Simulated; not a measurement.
# ZrO2 (P2_1/c): the gap up the ladder of methods

What gap does each level of theory give for ZrO2 (P2_1/c), and in what time?

Calculated with an electronic-structure code; density functionals, hybrids and G0W0, plane waves, PAW.

**The experiments to reproduce.**

- Gap 4.85 eV: direct optical gap from Tauc plot, main transition; UV-vis diffuse reflectance, Tauc plot; powder (white zirconia pyrolysed in air at 1400 C, pure monoclinic) (“Dominating role of crystal structure over defect chemistry in black and white zirconia on visible light photocatalytic activity”, 2018, pmc:5882956).

- Gap 4.61 eV: direct optical gap from Tauc plot, main transition; UV-vis diffuse reflectance, Tauc plot; powder (white zirconia pyrolysed in air at 900 C, about 1% tetragonal, some free carbon) (“Dominating role of crystal structure over defect chemistry in black and white zirconia on visible light photocatalytic activity”, 2018, pmc:5882956).

This is a report of a sequence of runs, with most program output left out.

In doubt: masses and optical values from hybrid runs of this build are listed as unsure (steps 9, 10), which bears on the screening that GW takes from such a start.

## (1) The structure

Symmetry: P2_1/c, No. 14, monoclinic system. Conventional cell: a = 5.146 Å, b = 5.208 Å, c = 5.315 Å, α = 90.00°, β = 99.25°, γ = 90.00°. Nearest to Zr lie 7 O at 2.05 to 2.27 Å. Nearest to O lie 3 Zr at 2.05 to 2.16 Å. Nearest to O lie 4 Zr at 2.15 to 2.27 Å. Farther neighbours and most contacts between anions are not listed.

The cell and positions come from the Crystallography Open Database and are kept as given unless a step says otherwise.

The logs state that the PAW files were generated under PBE.

## (2) LDA on the 4×4×4 mesh

This step: DFT, LDA, plane waves, PAW; PAW set soft_1.

The input, input.yaml:

```yaml
crystal:
  lattice:
    - [5.1462, 0.0, 0.0]
    - [0.0, 5.2082, 0.0]
    - [-0.8543355407, 0.0, 5.2463940982]
  atoms:
    - { symbol: Zr, position: [0.2754, 0.0395, 0.2083] }
    - { symbol: Zr, position: [0.7246, 0.5395, 0.2917] }
    - { symbol: Zr, position: [0.7246, 0.9605, 0.7917] }
    - { symbol: Zr, position: [0.2754, 0.4605, 0.7083] }
    - { symbol: O, position: [0.07, 0.3317, 0.3447] }
    - { symbol: O, position: [0.93, 0.8317, 0.1553] }
    - { symbol: O, position: [0.93, 0.6683, 0.6553] }
    - { symbol: O, position: [0.07, 0.1683, 0.8447] }
    - { symbol: O, position: [0.4496, 0.7569, 0.4792] }
    - { symbol: O, position: [0.5504, 0.2569, 0.0208] }
    - { symbol: O, position: [0.5504, 0.2431, 0.5208] }
    - { symbol: O, position: [0.4496, 0.7431, 0.9792] }
kpoints:
  mp_grid: { grid: [4, 4, 4] }
  band_path:
    path:
      - [0.0, 0.0, 0.0]
      - [0.0, 0.5, 0.0]
      - [0.0, 0.5, 0.5]
      - [0.0, 0.0, 0.5]
      - [-0.5, 0.0, 0.5]
      - [-0.5, 0.5, 0.5]
      - [-0.5, 0.5, 0.0]
      - [-0.5, 0.0, 0.0]
    npoints: 1
hamiltonian:
  xc: lda
  pseudopotentials: { kind: paw, paw: { folder: soft_1 }, xc_functional: pbe }
scf:
  occupations: { method: fixed }
  n_extra_bands: 8
output:
  eigenvalues: true
  write_density: true
  write_potential: true
  elf: true
  volumetric_format: npy
```

The run is started by

```console
dft run input.yaml --threads 3 --pin off --max-ram 92160MiB --backend cuda --events-out ev --progress --plain --runs-dir out --devices 1 --max-vram 13GiB
```

It took 8.5 s on 1 × NVIDIA H100 80GB HBM3 (shared by 6 runs) with 3 threads of AMD EPYC 7R13 (Zen 3), shared host; peak memory 0.93 GiB; 4.2 s of CPU time.

Numbers from this step:

- gap: 3.594 eV
- valence top at: Γ
- conduction bottom at: Y_2
- least direct gap: 3.672 eV

Over mesh and listed points the gap is 3.594 eV, from k = Γ to k = (-0.500, 0.000, 0.000). The least direct gap found is 3.672 eV, at k = (-0.500, 0.000, 0.000).

## (3) PBE on the 4×4×4 mesh

Levels along a band path and on the mesh show where this functional puts the band edges.

This step: DFT, PBE, plane waves, PAW; PAW set soft_1.

Changes to input.yaml since step 2:

```diff
@@ -26,12 +26,15 @@
       - [0.0, 0.0, 0.5]
+      - [0.0, 0.0, 0.0]
       - [-0.5, 0.0, 0.5]
       - [-0.5, 0.5, 0.5]
+      - [0.0, 0.5, 0.0]
       - [-0.5, 0.5, 0.0]
       - [-0.5, 0.0, 0.0]
-    npoints: 1
+      - [0.0, 0.0, 0.0]
+    npoints: 10
 hamiltonian:
-  xc: lda
-  pseudopotentials: { kind: paw, paw: { folder: soft_1 }, xc_functional: pbe }
+  xc: pbe
+  pseudopotentials: { kind: paw, paw: { folder: soft_1 } }
 scf:
-  occupations: { method: fixed }
+  occupations: { method: fermi_dirac, width: 0.02 }
   n_extra_bands: 8
```

The job ended after 14 s (1 × NVIDIA H100 80GB HBM3 (shared by 6 runs) with 3 threads; peak memory 0.94 GiB).

Numbers from this step:

- filled bands: 48
- gap: 3.712 eV
- valence top at: Γ
- conduction bottom at: Y_2
- least direct gap: 3.788 eV

Over mesh and path the gap is 3.712 eV, from k = Γ to k = (-0.500, 0.000, 0.000). The least direct gap found is 3.788 eV, at k = (-0.500, 0.000, 0.000). PBE against LDA: 3.712 − 3.594 = +0.118 eV, with the same mesh, files and cutoff, and both edges at the same k points.

## (4) PBE+SOC on the 4×4×4 mesh

This run has two-component orbitals with spin-orbit coupling.

This step: DFT, PBE with spin-orbit coupling, plane waves, PAW; PAW set soft_1.

Changes to input.yaml since step 3:

```diff
@@ -26,21 +26,17 @@
       - [0.0, 0.0, 0.5]
-      - [0.0, 0.0, 0.0]
       - [-0.5, 0.0, 0.5]
       - [-0.5, 0.5, 0.5]
-      - [0.0, 0.5, 0.0]
       - [-0.5, 0.5, 0.0]
       - [-0.5, 0.0, 0.0]
-      - [0.0, 0.0, 0.0]
-    npoints: 10
+    npoints: 1
 hamiltonian:
   xc: pbe
-  pseudopotentials: { kind: paw, paw: { folder: soft_1 } }
+  pseudopotentials: { kind: paw_fr, paw: { folder: soft_1 } }
 scf:
-  occupations: { method: fermi_dirac, width: 0.02 }
-  n_extra_bands: 8
+  occupations: { method: fixed }
+  n_extra_bands: 16
+magnetization:
+  noncollinear: true
+  spin_orbit: true
 output:
   eigenvalues: true
-  write_density: true
-  write_potential: true
-  elf: true
-  volumetric_format: npy
```

The job ended after 16 s (1 × NVIDIA H100 80GB HBM3 (shared by 6 runs) with 3 threads; peak memory 1 GiB; 11 s of CPU time).

Numbers from this step:

```yaml
gap: 3.712 eV
valence_top_at: Γ
conduction_bottom_at: Y_2
least_direct_gap: 3.788 eV
```

Over mesh and listed points the gap is 3.712 eV, from k = Γ to k = (-0.500, 0.000, 0.000). The least direct gap found is 3.788 eV, at k = (-0.500, 0.000, 0.000). PBE+SOC against PBE: 3.712 − 3.712 = +0.000 eV, with the same mesh, set of files (read in its fully relativistic form for the spin-orbit run) and cutoff, and both edges at the same k points. The spin-orbit run sees mesh and listed points alone, so its gap is an upper bound: the coupling can move an edge off these points, and the change over the zone, its sign included where it is small, is not known.

## (5) HSE06 on the 4×4×4 mesh

HSE06 mixes in a quarter of exact exchange at short range.

This step: DFT, HSE06, plane waves, PAW; PAW set soft_1.

Changes to input.yaml since step 4:

```diff
@@ -32,11 +32,12 @@
 hamiltonian:
-  xc: pbe
-  pseudopotentials: { kind: paw_fr, paw: { folder: soft_1 } }
+  xc: hse06
+  pseudopotentials: { kind: paw, paw: { folder: soft_1 } }
 scf:
   occupations: { method: fixed }
-  n_extra_bands: 16
-magnetization:
-  noncollinear: true
-  spin_orbit: true
+  n_extra_bands: 8
 output:
   eigenvalues: true
+  write_density: true
+  write_potential: true
+  elf: true
+  volumetric_format: npy
```

Elapsed: 56 s, on 1 × NVIDIA H100 80GB HBM3 (shared by 6 runs) with 3 threads; peak memory 1.8 GiB; 81 s of CPU time.

Numbers from this step:

* gap: 5.261 eV
* valence top at: Γ
* conduction bottom at: Y_2
* least direct gap: 5.341 eV
* exact-exchange fraction: 0.25

Over mesh and listed points the gap is 5.261 eV, from k = Γ to k = (-0.500, 0.000, 0.000). The least direct gap found is 5.341 eV, at k = (-0.500, 0.000, 0.000). HSE06 against PBE: 5.261 − 3.712 = +1.549 eV, with the same mesh, files and cutoff, and both edges at the same k points.

## (6) PBE0 on the 4×4×4 mesh

PBE0 mixes in a quarter of exact exchange at all distances.

This step: DFT, PBE0, plane waves, PAW; PAW set soft_1.

Changes to input.yaml since step 5:

```diff
@@ -32,3 +32,3 @@
 hamiltonian:
-  xc: hse06
+  xc: pbe0
   pseudopotentials: { kind: paw, paw: { folder: soft_1 } }
```

Elapsed: 50 s, on 1 × NVIDIA H100 80GB HBM3 (shared by 6 runs) with 3 threads; peak memory 1.8 GiB; 74 s of CPU time.

Numbers from this step:

| Property | Result |
| --- | --- |
| gap | 6.025 eV |
| valence top at | Γ |
| conduction bottom at | Y_2 |
| least direct gap | 6.106 eV |
| exact-exchange fraction | 0.25 |

Over mesh and listed points the gap is 6.025 eV, from k = Γ to k = (-0.500, 0.000, 0.000). The least direct gap found is 6.106 eV, at k = (-0.500, 0.000, 0.000). PBE0 against HSE06: 6.025 − 5.261 = +0.764 eV, with the same mesh, files and cutoff, and both edges at the same k points.

## (7) DDH-PBE0 on the 4×4×4 mesh

The input asks for a share of exact exchange of one over the crystal's ε∞, which the program works out first.

This step: DFT, dielectric-dependent PBE0 (fraction 1/eps_inf of PBE), plane waves, PAW; PAW set soft_1.

Changes to input.yaml since step 6:

```diff
@@ -18,2 +18,3 @@
     - { symbol: O, position: [0.4496, 0.7431, 0.9792] }
+  host: atoms
 kpoints:
@@ -32,3 +33,6 @@
 hamiltonian:
-  xc: pbe0
+  xc:
+    exchange: pbe
+    correlation: pbe
+    exx: { coeff: inverse_dielectric }
   pseudopotentials: { kind: paw, paw: { folder: soft_1 } }
@@ -39,5 +43 @@
   eigenvalues: true
-  write_density: true
-  write_potential: true
-  elf: true
-  volumetric_format: npy
```

Elapsed: 69 s, on 1 × NVIDIA H100 80GB HBM3 (shared by 6 runs) with 3 threads; peak memory 1.9 GiB; 1.7 min of CPU time.

This step gave:

| Item | Value |
| --- | --- |
| gap | 5.460 eV |
| valence top at | Γ |
| conduction bottom at | Y_2 |
| least direct gap | 5.541 eV |
| exact-exchange fraction | 0.1907 |

Over mesh and listed points the gap is 5.460 eV, from k = Γ to k = (-0.500, 0.000, 0.000). The least direct gap found is 5.541 eV, at k = (-0.500, 0.000, 0.000). DDH-PBE0 against PBE0: 5.460 − 6.025 = −0.565 eV, with the same mesh, files and cutoff, and both edges at the same k points.

## (8) G0W0@PBE, 4×4×4 mesh, 771 empty bands, screening to 180 eV, PAW set soft_1 files

G0W0 replaces the xc potential by a self-energy built once from the orbitals of the start. Levels are corrected in the window of bands that the input names, at points of the mesh.

This step: G0W0 on PBE, plane waves, PAW; PAW set soft_1.

Changes to input.yaml since step 7:

```diff
@@ -18,21 +18,6 @@
     - { symbol: O, position: [0.4496, 0.7431, 0.9792] }
-  host: atoms
 kpoints:
   mp_grid: { grid: [4, 4, 4] }
-  band_path:
-    path:
-      - [0.0, 0.0, 0.0]
-      - [0.0, 0.5, 0.0]
-      - [0.0, 0.5, 0.5]
-      - [0.0, 0.0, 0.5]
-      - [-0.5, 0.0, 0.5]
-      - [-0.5, 0.5, 0.5]
-      - [-0.5, 0.5, 0.0]
-      - [-0.5, 0.0, 0.0]
-    npoints: 1
 hamiltonian:
-  xc:
-    exchange: pbe
-    correlation: pbe
-    exx: { coeff: inverse_dielectric }
+  xc: pbe
   pseudopotentials: { kind: paw, paw: { folder: soft_1 } }
@@ -40,4 +25,7 @@
   occupations: { method: fixed }
-  n_extra_bands: 8
-output:
-  eigenvalues: true
+gw:
+  n_empty_bands: 771
+  ecut_chi: 180.0
+  qp_bands: [v4, c4]
+  qp_kpoints: band_edges
+  screening: { model: contour_deformation }
```

The job ended after 3 min (1 × NVIDIA H100 80GB HBM3 (shared by 6 runs) with 3 threads; peak memory 4.6 GiB).

This step gave:

```yaml
bands_summed: 819
rpa_eps_infinity_on_this_mesh_eigenvalues: 4.718, 5.162, 5.172
plane_waves_in_the_screening_matrix: 771
g0w0_gap_over_the_corrected_points: 5.204 eV
k_of_the_valence_top: 0, 0, 0
k_of_the_conduction_bottom: -0.5, 0, 0
starting_gap_on_the_mesh: 3.712 eV
z_at_the_valence_top: 0.7454
z_at_the_conduction_bottom: 0.8024
least_direct_g0w0_gap_over_the_corrected_points: 5.286 eV
```

Over 25 of 30 irreducible mesh points the G0W0 gap is 5.204 eV, from k = Γ to k = (-0.500, 0.000, 0.000). The PBE gap of this run on the mesh is 3.712 eV. The two states that bound the G0W0 gap lie that far apart at the start, so the correction of the gap is 5.204 − 3.712 = +1.492 eV.

## (9) G0W0@HSE06, 4×4×4 mesh, 358 empty bands, screening to 108 eV, PAW set soft_1 files

This step: G0W0 on HSE06, plane waves, PAW; PAW set soft_1.

Changes to input.yaml since step 8:

```diff
@@ -21,3 +21,3 @@
 hamiltonian:
-  xc: pbe
+  xc: hse06
   pseudopotentials: { kind: paw, paw: { folder: soft_1 } }
@@ -26,4 +26,4 @@
 gw:
-  n_empty_bands: 771
-  ecut_chi: 180.0
+  n_empty_bands: 358
+  ecut_chi: 108
   qp_bands: [v4, c4]
```

Run time: 3.2 min. Hardware: 1 × NVIDIA H100 80GB HBM3 (shared by 6 runs) with 3 threads; peak memory 3.2 GiB.

This step gave:

- bands summed: 406
- RPA ε∞ on this mesh (eigenvalues): 3.812, 4.089, 4.107
- plane waves in the screening matrix: 363
- G0W0 gap over the corrected points: 5.704 eV
- k of the valence top: 0, 0, 0
- k of the conduction bottom: -0.5, 0, 0
- starting gap on the mesh: 5.261 eV
- Z at the valence top: 0.7864
- Z at the conduction bottom: 0.8337
- least direct G0W0 gap over the corrected points: 5.793 eV

Over 23 of 30 irreducible mesh points the G0W0 gap is 5.704 eV, from k = Γ to k = (-0.500, 0.000, 0.000). The HSE06 gap of this run on the mesh is 5.261 eV. The two states that bound the G0W0 gap lie that far apart at the start, so the correction of the gap is 5.704 − 5.261 = +0.443 eV. G0W0@HSE06 against G0W0@PBE with 406 bands (a further run, in the table below): 5.704 − 5.138 = +0.566 eV, with the same mesh, files and cutoffs, and both edges at the same k points.

## (10) G0W0@PBE0, 4×4×4 mesh, 358 empty bands, screening to 108 eV, PAW set soft_1 files

This step: G0W0 on PBE0, plane waves, PAW; PAW set soft_1.

Changes to input.yaml since step 9:

```diff
@@ -21,3 +21,3 @@
 hamiltonian:
-  xc: hse06
+  xc: pbe0
   pseudopotentials: { kind: paw, paw: { folder: soft_1 } }
```

Elapsed: 2.5 min, on 1 × NVIDIA H100 80GB HBM3 (shared by 6 runs) with 3 threads; peak memory 3.2 GiB.

Numbers from this step:

```
bands summed                                    : 406
RPA ε∞ on this mesh (eigenvalues)               : 3.622, 3.869, 3.889
plane waves in the screening matrix             : 363
G0W0 gap over the corrected points              : 5.929 eV
k of the valence top                            : 0, 0, 0
k of the conduction bottom                      : -0.5, 0, 0
starting gap on the mesh                        : 6.025 eV
Z at the valence top                            : 0.7974
Z at the conduction bottom                      : 0.8424
least direct G0W0 gap over the corrected points : 6.019 eV
```

Over 24 of 30 irreducible mesh points the G0W0 gap is 5.929 eV, from k = Γ to k = (-0.500, 0.000, 0.000). The PBE0 gap of this run on the mesh is 6.025 eV. The two states that bound the G0W0 gap lie that far apart at the start, so the correction of the gap is 5.929 − 6.025 = −0.096 eV. G0W0@PBE0 against G0W0@HSE06 with 406 bands: 5.929 − 5.704 = +0.225 eV, with the same mesh, files and cutoffs, and both edges at the same k points.

(Continued in part 2 of 2.)

[Paths, hosts, dates, memory and timing lines, banners, echoed tables and standing remarks are left out of the program output.]

[Logs are printed without paths, hosts, clocks, repeated set-up lines and the standing remarks that a program may print on its own settings, such as how far it seeks lower states.]

[Runs of the session that timed out or met a known fault of the program may be left out.]

[Cells called generated may have been cut or substituted from an entry of the Crystallography Open Database or the Materials Project.]

[Hosts, paths, dates, database ids (printed as entryN), source tags and the programs' standing remarks are cut or masked in the printed files.]

[Where an RPA ε∞ is given, it is that of the G0W0 mesh and is not shown converged in it. Names of k-points follow the symmetry that the program found, which can be lower than the space group named. Band edges on a path are those of the sampled points; other points can move an edge, and change direct to indirect where valleys lie close.]

[Hybrid gaps are those of their k-mesh and are not shown converged in it.]
